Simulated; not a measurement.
## Cr3Te4: which magnetic order is lowest

Does Cr3Te4 prefer parallel or opposed moments?

Calculated with an electronic-structure code; PBEsol with U = 3.5 eV on Cr d; plane-wave spin-polarised DFT, collinear, default PAW files, self-consistent single point.

### Step 1. Set-up

The structure is monoclinic, space group C2/m (No. 12). The conventional cell has a = 14.252 Å, b = 4.003 Å, c = 6.984 Å, α = 90.00°, β = 118.07°, γ = 90.00°. Cr has 6 Te at 2.80 to 2.83 Å nearest. Nearest to Cr lie 6 Te at 2.72 to 2.85 Å. Te has 5 Cr at 2.81 to 2.85 Å nearest. Nearest to Te lie 4 Cr at 2.72 to 2.80 Å. Farther neighbours and most contacts between anions are not listed.

### Step 2. Run 1 (ferro +++)

A self-consistent run from these starting moments shows which magnetic state they lead to.

All moments start parallel, the simplest order.

input.yaml reads:

```yaml
crystal:
  lattice:
    - [7.1258971325, -2.00129484, 0.0]
    - [7.1258971325, 2.00129484, 0.0]
    - [-3.2858711977, 0.0, 6.1627202627]
  atoms:
    - { symbol: Cr, position: [0.0, 0.0, 0.0], spin: 3.0 }
    - { symbol: Cr, position: [0.7406675, 0.7406675, 0.72285042], spin: 3.0 }
    - { symbol: Cr, position: [0.2593325, 0.2593325, 0.27714958], spin: 3.0 }
    - { symbol: Te, position: [0.63333127, 0.63333127, 0.9733652] }
    - { symbol: Te, position: [0.36666873, 0.36666873, 0.0266348] }
    - { symbol: Te, position: [0.87738752, 0.87738752, 0.54784175] }
    - { symbol: Te, position: [0.12261248, 0.12261248, 0.45215825] }
magnetization:
  spin_polarized: true
kpoints:
  mp_grid: { grid: [6, 6, 4] }
hamiltonian:
  xc: pbesol
  hubbard:
    sites: [{ species: Cr, l: d, u_eff: 3.5 }]
    projectors: ortho-atomic
scf:
  occupations: { method: fermi_dirac, width: 0.1 }
checkpoint:
  write: ground.run
  compress: false
  write_wavefunctions: false
  write_every: 100000
```

On the command line:

```console
dft run input.yaml --threads 4 --pin off --max-ram 8192MiB --backend cpu --events-out ev --progress --plain --runs-dir out
```

Numbers of over 12 decimals in the logs are rounded to 6 here.

Output:

```text
Engine: dft, x86_64-unknown-linux-gnu
Pseudopotentials: kind: paw
Pseudopotential: Cr, paw, valence charge 14, recommended cutoff 420 eV (normal), Cr.paw
Pseudopotential: Te, paw, valence charge 16, recommended cutoff 420 eV (normal), Te.paw
Functional definition: PBEsol
  exchange = pbesol_x
  correlation = pbesol_c
Crystal: 7 atoms, lattice volume = 175.773 Å³
Basis set: ecut = 420 eV, 3461 PW (Γ)
Bands: 69, of which v1, the nominal top of the filled ones, is band 53 counted from 1 (52 counted from 0)
Symmetry: 4 space group operations
Space group: C2/m (ITA 12), of the structure as read, at distance tolerance 5.6e-5 Å
Magnetic group: BNS 12.58 (UNI 65), of the structure as read, at distance tolerance 5.6e-5 Å
k-points: 47 of 144
Non-local potential: Cr, projectors of the file, l = 0: 3, l = 1: 2, l = 2: 3, l = 3: 1
Non-local potential: Te, projectors of the file, l = 0: 2, l = 1: 2, l = 2: 2, l = 3: 2
PAW form: soft (Blöchl's): semilocal exchange-correlation on the pseudo side does not see the compensation charge
PAW frozen core: Cr, regenerated for the run's functional, and the local potential with it (the file was generated under x = pbe(κ = 0.804, μ = 0.219515), c = pbe(β = 0.066725))
PAW frozen core: Te, regenerated for the run's functional, and the local potential with it (the file was generated under x = pbe(κ = 0.804, μ = 0.219515), c = pbe(β = 0.066725))
PAW one-centre angular grid: Cr, 590 points (default); XC on 64 Gauss nodes
PAW one-centre angular grid: Te, 590 points (default); XC on 64 Gauss nodes
Initial density: superposition of atomic densities (chi_scale 0.1, normalization cell)
Starting moments: Σ|m| = 9 μB on 3 of 7 sites
Initial wavefunctions: pseudopotential atomic-orbital guess
Functional: x = pbesol(κ = 0.804, μ = 0.123457), c = pbesol(β = 0.046)
SCF iter   1: F=—  HF=-37649.318955 eV  |F-HF|=—  |Δ(HF+E_count)|=         —  Δρ=4.97e-2 (↑4.97e-2 ↓4.20e-2)  dr2=1.54e1  dr2_m=5.79e-1  M=10.000 μB ∫|m|=11.272 μB  β_m=1.00  ethr=3.10e-3  ⟨swp⟩=6.7  Hψ=24607  notcnv=0  defer=13
preconditioner: auto → Kerker (q_TF=auto, 2.508 Å⁻¹)  [metal: Δε(μ)=0.029 eV  Ē_g=8.127 eV  σ=0.100 eV  W_gap=0.07  n_scr=46 (ndim 8)  ℏωp=18.2 eV  f_vac=0.014  D(μ)=2.86/eV (n_scr^D=10)]
spin=Collinear: Kerker preconditioning applied to the charge; magnetization (m = ρ↑ − ρ↓) channel mixes plain (no charge-response kernel on spin).
SCF iter   2: F=—  HF=-37648.737713 eV  |F-HF|=—  |Δ(HF+E_count)|=   5.81e-1  Δρ=2.76e-2 (↑1.28e-2 ↓2.76e-2)  dr2=1.51e0  dr2_m=4.85e-1  M=10.052 μB ∫|m|=12.797 μB  β_m=1.00  ethr=3.10e-3  ⟨swp⟩=3.0  Hψ=12843  notcnv=0  defer=391
SCF iter   3: F=—  HF=-37648.660157 eV  |F-HF|=—  |Δ(HF+E_count)|=   7.76e-2  Δρ=1.16e-2 (↑1.16e-2 ↓8.93e-3)  dr2=2.66e-1  dr2_m=9.21e-2  M=10.111 μB ∫|m|=13.429 μB  β_m=1.00  ethr=1.42e-3  ⟨swp⟩=2.3  Hψ=8336  notcnv=0  defer=402
SCF iter   4: F=—  HF=-37648.814664 eV  |F-HF|=—  |Δ(HF+E_count)|=   1.55e-1  Δρ=4.75e-3 (↑4.75e-3 ↓2.83e-3)  dr2=1.12e-1  dr2_m=3.11e-3  M=10.080 μB ∫|m|=13.504 μB  β_m=0.30  ethr=2.51e-4  ⟨swp⟩=2.4  Hψ=12100  notcnv=0  defer=402
Mixer restart at iter 4: flushing history
spin-set hold released at iteration 4 (site moments contracting): the magnetisation degrees of freedom join the quasi-Newton model from the next iteration; the mixer history was flushed
SCF iter   5: F=—  HF=-37649.005021 eV  |F-HF|=—  |Δ(HF+E_count)|=   1.90e-1  Δρ=2.84e-3 (↑2.84e-3 ↓1.90e-3)  dr2=3.52e-2  dr2_m=5.67e-3  M=10.120 μB ∫|m|=13.667 μB  β_m=0.58  ethr=1.06e-4  ⟨swp⟩=2.1  Hψ=8280  notcnv=0  defer=401
SCF iter   6: F=—  HF=-37649.195165 eV  |F-HF|=—  |Δ(HF+E_count)|=   1.90e-1  Δρ=2.19e-3 (↑2.19e-3 ↓1.24e-3)  dr2=1.96e-2  dr2_m=3.57e-3  M=10.133 μB ∫|m|=13.779 μB  β_m=0.79  ethr=3.32e-5  ⟨swp⟩=1.6  Hψ=7713  notcnv=0  defer=402
SCF iter   7: F=—  HF=-37649.229492 eV  |F-HF|=—  |Δ(HF+E_count)|=   3.43e-2  Δρ=1.27e-3 (↑1.27e-3 ↓4.02e-4)  dr2=7.47e-3  dr2_m=7.30e-4  M=10.138 μB ∫|m|=13.881 μB  β_m=0.82  ethr=1.85e-5  ⟨swp⟩=2.2  Hψ=9163  notcnv=0  defer=404
SCF iter   8: F=—  HF=-37649.229486 eV  |F-HF|=—  |Δ(HF+E_count)|=   5.74e-6  Δρ=1.13e-3 (↑1.13e-3 ↓2.81e-4)  dr2=4.46e-3  dr2_m=4.35e-4  M=10.136 μB ∫|m|=13.890 μB  β_m=0.68  ethr=7.05e-6  ⟨swp⟩=2.1  Hψ=7926  notcnv=0  defer=400
SCF iter   9: F=—  HF=-37649.229050 eV  |F-HF|=—  |Δ(HF+E_count)|=   4.36e-4  Δρ=3.94e-4 (↑3.94e-4 ↓1.36e-4)  dr2=7.73e-4  dr2_m=5.57e-5  M=10.132 μB ∫|m|=13.895 μB  β_m=0.84  ethr=4.21e-6  ⟨swp⟩=2.0  Hψ=10155  notcnv=0  defer=400
SCF iter  10: F=—  HF=-37649.229021 eV  |F-HF|=—  |Δ(HF+E_count)|=   2.91e-5  Δρ=1.02e-4 (↑1.02e-4 ↓7.32e-5)  dr2=1.26e-4  dr2_m=1.41e-6  M=10.134 μB ∫|m|=13.902 μB  β_m=0.92  ethr=7.29e-7  ⟨swp⟩=2.0  Hψ=7714  notcnv=0  defer=398
SCF iter  11: F=—  HF=-37649.229026 eV  |F-HF|=—  |Δ(HF+E_count)|=   5.33e-6  Δρ=4.63e-5 (↑4.63e-5 ↓2.11e-5)  dr2=9.45e-6  dr2_m=1.11e-6  M=10.133 μB ∫|m|=13.898 μB  β_m=0.96  ethr=1.19e-7  ⟨swp⟩=2.0  Hψ=7617  notcnv=0  defer=398
SCF iter  12: F=—  HF=-37649.229029 eV  |F-HF|=—  |Δ(HF+E_count)|=   2.84e-6  Δρ=3.06e-5 (↑3.06e-5 ↓8.94e-6)  dr2=3.83e-6  dr2_m=2.77e-7  M=10.133 μB ∫|m|=13.896 μB  β_m=0.98  ethr=8.91e-9  ⟨swp⟩=2.5  Hψ=9292  notcnv=0  defer=397
SCF iter  13: F=—  HF=-37649.229029 eV  |F-HF|=—  |Δ(HF+E_count)|=   3.06e-8  Δρ=7.06e-6 (↑7.06e-6 ↓4.87e-6)  dr2=4.16e-7  dr2_m=9.42e-9  M=10.133 μB ∫|m|=13.896 μB  β_m=0.97  ethr=3.61e-9  ⟨swp⟩=2.6  Hψ=9547  notcnv=0  defer=397
iter 14 met the thresholds in force, and the SCF goes on: an eigenvalue changes by 0.96 meV, over its tolerance of 0.50 meV (output.eigenvalues, Limitations)
SCF iter  14: F=-37649.229029 eV  HF=-37649.229029 eV  |F-HF|=3.71e-8  |Δ(HF+E_count)|=   2.62e-8  Δρ=6.14e-6 (↑6.14e-6 ↓1.50e-6)  dr2=9.14e-8  dr2_m=1.38e-8  M=10.133 μB ∫|m|=13.896 μB  β_m=0.98  ethr=9.43e-11  ⟨swp⟩=3.0  Hψ=13607  notcnv=0
SCF iter  15: F=-37649.229029 eV  HF=-37649.229029 eV  |F-HF|=1.34e-9  |Δ(HF+E_count)|=   8.79e-9  Δρ=1.22e-6 (↑1.22e-6 ↓5.03e-7)  dr2=5.11e-9  dr2_m=7.15e-10  M=10.133 μB ∫|m|=13.896 μB  ethr=8.62e-11  ⟨swp⟩=1.0  Hψ=14552  notcnv=0
SCF 1 converged in 15 iterations: F = -37649.229029 eV  dr2 = 5.11e-9
  greatest PAW one-centre occupation: 1.000 electrons in one spin orbital (limit 2), on the Cr atom at site 2 (counted from 0), in its partial waves of l = 0
SCF converged after 15 iterations
an eigenvalue changed by more than its tolerance at an iteration that met the thresholds in force, so the SCF went on 1 time: the last check found none over its tolerance
Magnetization: 10.1333 μB (58.0667 up, 47.9333 down)
Absolute magnetization: 13.9094 μB (∫|ρ↑−ρ↓|, with the PAW one-centre terms)
Spin contamination: 1.4055 ħ² per cell (⟨S²⟩ above its minimum at these occupations)
Per-site moments (μB) at R_I (Å): [(3.778343, 1.154500), (3.614333, 1.123408), (3.614333, 1.123408), (-0.306296, 1.160848), (-0.306296, 1.160848), (-0.328230, 1.123408), (-0.328230, 1.123408)]
Free energy (F): -37649.229029 eV
Harris-Foulkes:  -37649.229029 eV  (|F-HF|=1.34e-9)
Internal energy: -37649.154352 eV  (E = F + TS)
E sigma→0 (E₀):  -37649.191691 eV
Entropy (-TS):   -0.074677 eV (-10.668 meV/atom)
Fermi energy:    10.214992 eV
--- Per-component energies (eV) ---
  E_band       = -1729.463238
  E_kinetic    = 1752.570387
  E_local      = -10395.152327  (includes V_loc(G=0)·N_el)
  E_nonlocal   = -968.971604
  E_hartree    = 5552.793107
  E_xc         = -904.550825
  E_vxc        = -943.026375  (∫ρ·V_xc dr)
  E_hubbard    = 4.152031  (on-site DFT+U / exact-exchange correction)
  E_vhub       = -17.541588  (the Hubbard potential's part of the band-sum identity)
  E_paw        = -21858.241454  (= ΣΔE_a)
  E_vpaw       = -2262.924770  (= ΣTr[D̂ρ^β])
  E_aug_tail   = 0.000338  (compensation charges beyond the density's cutoff)
  E_ewald      = -10833.733266
  E_core_change = 1.979259  (= ΣΔE_core)
  E_smearing   = -0.074677  (= −TS)
  E_closure    = -0.000000  (closes the sum)
  Σ components = -37649.229029   (vs F -37649.229029, Δ=0.00e0)
Occupation matrices written to <dir>
```

Wall time 20 s (4 threads of Intel Xeon at 2.60GHz (Ice Lake), shared host); peak memory 1.4 GiB.

Site moment by atom:

```csv
atom,site moment (μB)
Cr1,3.78
Cr2,3.61
Cr3,3.61
Te4,-0.31
Te5,-0.31
Te6,-0.33
Te7,-0.33
```

The run ends ferromagnetic, with moments up to 3.78 μB.

### Step 3. Run 2 (ferri +−−)

Now an order with opposed moments, at the same cutoff and smearing.

The shells start from the occupation matrices of the lowest run so far, in the hope that the orders share one orbital state.

input.yaml reads:

```yaml
crystal:
  lattice:
    - [7.1258971325, -2.00129484, 0.0]
    - [7.1258971325, 2.00129484, 0.0]
    - [-3.2858711977, 0.0, 6.1627202627]
  atoms:
    - { symbol: Cr, position: [0.0, 0.0, 0.0], spin: 3.0 }
    - { symbol: Cr, position: [0.7406675, 0.7406675, 0.72285042], spin: -3.0 }
    - { symbol: Cr, position: [0.2593325, 0.2593325, 0.27714958], spin: -3.0 }
    - { symbol: Te, position: [0.63333127, 0.63333127, 0.9733652] }
    - { symbol: Te, position: [0.36666873, 0.36666873, 0.0266348] }
    - { symbol: Te, position: [0.87738752, 0.87738752, 0.54784175] }
    - { symbol: Te, position: [0.12261248, 0.12261248, 0.45215825] }
magnetization:
  spin_polarized: true
kpoints:
  mp_grid: { grid: [6, 6, 4] }
hamiltonian:
  xc: pbesol
  hubbard:
    occupation_matrices:
      a0_more:
        matrix:
          - [0.8182, 0.0297, 0.0, 0.0035, 0.0]
          - [0.0297, 0.9694, 0.0, -0.0032, 0.0]
          - [0.0, 0.0, 0.9724, 0.0, -0.0183]
          - [0.0035, -0.0032, 0.0, 0.9847, 0.0]
          - [0.0, 0.0, -0.0183, 0.0, 0.8019]
      a0_less:
        matrix:
          - [0.1379, -0.0139, 0.0, -0.0009, 0.0]
          - [-0.0139, 0.0455, 0.0, -0.0077, 0.0]
          - [0.0, 0.0, 0.0361, 0.0, 0.0091]
          - [-0.0009, -0.0077, 0.0, 0.0378, 0.0]
          - [0.0, 0.0, 0.0091, 0.0, 0.1372]
      a1_more:
        matrix:
          - [0.9676, 0.0372, 0.0, 0.0408, 0.0]
          - [0.0372, 0.8776, 0.0, -0.1096, 0.0]
          - [0.0, 0.0, 0.8024, 0.0, 0.0908]
          - [0.0408, -0.1096, 0.0, 0.869, 0.0]
          - [0.0, 0.0, 0.0908, 0.0, 0.9367]
      a1_less:
        matrix:
          - [0.044, -0.0174, 0.0, -0.0194, 0.0]
          - [-0.0174, 0.103, 0.0, 0.061, 0.0]
          - [0.0, 0.0, 0.1443, 0.0, -0.0491]
          - [-0.0194, 0.061, 0.0, 0.1057, 0.0]
          - [0.0, 0.0, -0.0491, 0.0, 0.0636]
      a2_more:
        matrix:
          - [0.9676, 0.0372, 0.0, 0.0408, 0.0]
          - [0.0372, 0.8776, 0.0, -0.1096, 0.0]
          - [0.0, 0.0, 0.8024, 0.0, 0.0908]
          - [0.0408, -0.1096, 0.0, 0.869, 0.0]
          - [0.0, 0.0, 0.0908, 0.0, 0.9367]
      a2_less:
        matrix:
          - [0.044, -0.0174, 0.0, -0.0194, 0.0]
          - [-0.0174, 0.103, 0.0, 0.061, 0.0]
          - [0.0, 0.0, 0.1443, 0.0, -0.0491]
          - [-0.0194, 0.061, 0.0, 0.1057, 0.0]
          - [0.0, 0.0, -0.0491, 0.0, 0.0636]
    sites:
      - { site: 0, l: d, u_eff: 3.5, starting_ns: [{ spin: up, occupation_matrix: a0_more }, { spin: down, occupation_matrix: a0_less }] }
      - { site: 1, l: d, u_eff: 3.5, starting_ns: [{ spin: up, occupation_matrix: a1_less }, { spin: down, occupation_matrix: a1_more }] }
      - { site: 2, l: d, u_eff: 3.5, starting_ns: [{ spin: up, occupation_matrix: a2_less }, { spin: down, occupation_matrix: a2_more }] }
    projectors: ortho-atomic
scf:
  occupations: { method: fermi_dirac, width: 0.1 }
  lower_state_search: "off"
checkpoint:
  write: ground.run
  compress: false
  write_wavefunctions: false
  write_every: 100000
```

Output:

```text
[...]
Crystal: 7 atoms, lattice volume = 175.773 Å³
Basis set: ecut = 420 eV, 3461 PW (Γ)
Bands: 69, of which v1, the nominal top of the filled ones, is band 53 counted from 1 (52 counted from 0)
Symmetry: 4 space group operations
[...]
k-points: 47 of 144
[...]
Starting moments: Σ|m| = 9 μB on 3 of 7 sites
[...]
SCF iter   1: F=—  HF=-37649.845533 eV  |F-HF|=—  |Δ(HF+E_count)|=         —  Δρ=5.25e-2 (↑4.20e-2 ↓5.25e-2)  dr2=1.60e1  dr2_m=6.66e-1  M=-2.845 μB ∫|m|=11.053 μB  β_m=1.00  ethr=3.10e-3  ⟨swp⟩=6.5  Hψ=25019  notcnv=0  defer=26
[...]
SCF iter  15: F=-37648.707148 eV  HF=-37648.707148 eV  |F-HF|=9.11e-9  |Δ(HF+E_count)|=   1.64e-9  Δρ=2.33e-6 (↑9.66e-7 ↓2.33e-6)  dr2=1.85e-8  dr2_m=2.12e-9  M=-2.847 μB ∫|m|=13.173 μB  ethr=9.43e-11  ⟨swp⟩=2.0  Hψ=11857  notcnv=0
SCF 1 converged in 15 iterations: F = -37648.707148 eV  dr2 = 1.85e-8
[...]
SCF converged after 15 iterations
Magnetization: -2.8472 μB (51.5764 up, 54.4236 down)
Absolute magnetization: 13.1880 μB (∫|ρ↑−ρ↓|, with the PAW one-centre terms)
[...]
Per-site moments (μB) at R_I (Å): [(3.798101, 1.154500), (-3.588643, 1.123408), (-3.588643, 1.123408), (0.061319, 1.160848), (0.061319, 1.160848), (0.199421, 1.123408), (0.199421, 1.123408)]
Free energy (F): -37648.707148 eV
[...]
Internal energy: -37648.593682 eV  (E = F + TS)
E sigma→0 (E₀):  -37648.650415 eV
Entropy (-TS):   -0.113466 eV (-16.209 meV/atom)
Fermi energy:    10.361104 eV
[...]
--- Specified on-site occupations, and those of the state reported ---
  electrons in the specified blocks: 14.7689 specified, 14.6837 found
  site 0 (l=d) ↑: largest change of an orbital's occupation 0.0905; electrons 4.5466 specified, 4.5141 found; spectral distance 0.0801
  site 2 (l=d) ↓: largest change of an orbital's occupation 0.0404; electrons 4.4533 specified, 4.4167 found; spectral distance 0.0376
[...]
Occupation matrices written to <dir>
```

Run time: 18 s. Hardware: 4 threads; peak memory 1.4 GiB.

Site moment by atom:

```csv
atom,site moment (μB)
Cr1,3.80
Cr2,-3.59
Cr3,-3.59
Te4,0.06
Te5,0.06
Te6,0.20
Te7,0.20
```

The program warns that the typed orbital occupations were not kept in this run.

The run ends ferrimagnetic, with moments up to 3.80 μB, 74.6 meV an atom above the first run in free energy.

### Step 4. Run 3 (antiferro q=(1/2,1/2,0) +−+−+−)

Wavevectors q are in fractions of the reciprocal vectors of the first cell as typed.

The shells start from the occupation matrices of the lowest run so far, in the hope that the orders share one orbital state.

The cell is doubled to 14 atoms to hold this order.

Changes to input.yaml since step 3:

```diff
@@ -2,4 +2,4 @@
   lattice:
-    - [7.1258971325, -2.00129484, 0.0]
-    - [7.1258971325, 2.00129484, 0.0]
+    - [14.251794265, -4.00258968, 0.0]
+    - [14.251794265, 0.0, 0.0]
     - [-3.2858711977, 0.0, 6.1627202627]
@@ -7,8 +7,15 @@
     - { symbol: Cr, position: [0.0, 0.0, 0.0], spin: 3.0 }
-    - { symbol: Cr, position: [0.7406675, 0.7406675, 0.72285042], spin: -3.0 }
-    - { symbol: Cr, position: [0.2593325, 0.2593325, 0.27714958], spin: -3.0 }
-    - { symbol: Te, position: [0.63333127, 0.63333127, 0.9733652] }
-    - { symbol: Te, position: [0.36666873, 0.36666873, 0.0266348] }
-    - { symbol: Te, position: [0.87738752, 0.87738752, 0.54784175] }
-    - { symbol: Te, position: [0.12261248, 0.12261248, 0.45215825] }
+    - { symbol: Cr, position: [0.5, 0.0, 0.0], spin: -3.0 }
+    - { symbol: Cr, position: [0.0, 0.7406675, 0.72285042], spin: 3.0 }
+    - { symbol: Cr, position: [0.5, 0.7406675, 0.72285042], spin: -3.0 }
+    - { symbol: Cr, position: [0.0, 0.2593325, 0.27714958], spin: 3.0 }
+    - { symbol: Cr, position: [0.5, 0.2593325, 0.27714958], spin: -3.0 }
+    - { symbol: Te, position: [0.0, 0.63333127, 0.9733652] }
+    - { symbol: Te, position: [0.5, 0.63333127, 0.9733652] }
+    - { symbol: Te, position: [0.0, 0.36666873, 0.0266348] }
+    - { symbol: Te, position: [0.5, 0.36666873, 0.0266348] }
+    - { symbol: Te, position: [0.0, 0.87738752, 0.54784175] }
+    - { symbol: Te, position: [0.5, 0.87738752, 0.54784175] }
+    - { symbol: Te, position: [0.0, 0.12261248, 0.45215825] }
+    - { symbol: Te, position: [0.5, 0.12261248, 0.45215825] }
 magnetization:
@@ -16,3 +23,3 @@
 kpoints:
-  mp_grid: { grid: [6, 6, 4] }
+  mp_grid: { grid: [3, 6, 4] }
 hamiltonian:
@@ -65,4 +72,7 @@
       - { site: 0, l: d, u_eff: 3.5, starting_ns: [{ spin: up, occupation_matrix: a0_more }, { spin: down, occupation_matrix: a0_less }] }
-      - { site: 1, l: d, u_eff: 3.5, starting_ns: [{ spin: up, occupation_matrix: a1_less }, { spin: down, occupation_matrix: a1_more }] }
-      - { site: 2, l: d, u_eff: 3.5, starting_ns: [{ spin: up, occupation_matrix: a2_less }, { spin: down, occupation_matrix: a2_more }] }
+      - { site: 1, l: d, u_eff: 3.5, starting_ns: [{ spin: up, occupation_matrix: a0_less }, { spin: down, occupation_matrix: a0_more }] }
+      - { site: 2, l: d, u_eff: 3.5, starting_ns: [{ spin: up, occupation_matrix: a1_more }, { spin: down, occupation_matrix: a1_less }] }
+      - { site: 3, l: d, u_eff: 3.5, starting_ns: [{ spin: up, occupation_matrix: a1_less }, { spin: down, occupation_matrix: a1_more }] }
+      - { site: 4, l: d, u_eff: 3.5, starting_ns: [{ spin: up, occupation_matrix: a2_more }, { spin: down, occupation_matrix: a2_less }] }
+      - { site: 5, l: d, u_eff: 3.5, starting_ns: [{ spin: up, occupation_matrix: a2_less }, { spin: down, occupation_matrix: a2_more }] }
     projectors: ortho-atomic
```

Output:

```text
[...]
Crystal: 14 atoms, lattice volume = 351.547 Å³
Basis set: ecut = 420 eV, 6889 PW (Γ)
Bands: 138, of which v1, the nominal top of the filled ones, is band 106 counted from 1 (105 counted from 0)
Symmetry: 4 space group operations
[...]
k-points: 28 of 72
[...]
Starting moments: Σ|m| = 18 μB on 6 of 14 sites
[...]
Free energy (F): -75297.548568 eV
[...]
Internal energy: -75297.371945 eV  (E = F + TS)
E sigma→0 (E₀):  -75297.460257 eV
Entropy (-TS):   -0.176623 eV (-12.616 meV/atom)
Fermi energy:    10.379037 eV
[...]
--- Specified on-site occupations, and those of the state reported ---
  electrons in the specified blocks: 29.5378 specified, 29.3755 found
[...]
and 4 further, of a largest change up to 0.0119
Occupation matrices written to <dir>
[key lines of the parts left out:]
SCF converged after 15 iterations
Magnetization: 0.0000 μB (106.0000 up, 106.0000 down)
```

Elapsed: 25 s, on 4 threads; peak memory 3 GiB; 97 s of CPU time.

Site moment by atom:

```csv
atom,site moment (μB)
Cr1,3.80
Cr2,-3.80
Cr3,3.58
Cr4,-3.58
Cr5,3.58
Cr6,-3.58
Te7,0.14
Te8,-0.14
Te9,0.14
Te10,-0.14
Te11,0.00
Te12,0.00
Te13,0.00
Te14,0.00
```

The program warns that the typed orbital occupations were not kept in this run.

The run ends antiferromagnetic, with moments up to 3.80 μB, 65.0 meV an atom above the first run in free energy.

[end of part 1 of 2]

[Logs and program files are shortened in this print: banners, set-up blocks, solver, clock and traceback lines can be left out without a mark of their own.]

[Logs are printed without paths, hosts, clocks, repeated set-up lines and the standing remarks that a program may print on its own settings, such as how far it seeks lower states.]

[Hosts, paths, dates, database ids (printed as entryN), source tags and the programs' standing remarks are cut or masked in the printed files.]

[Where a cell is said to come from a database of computed structures, the database is the Materials Project.]
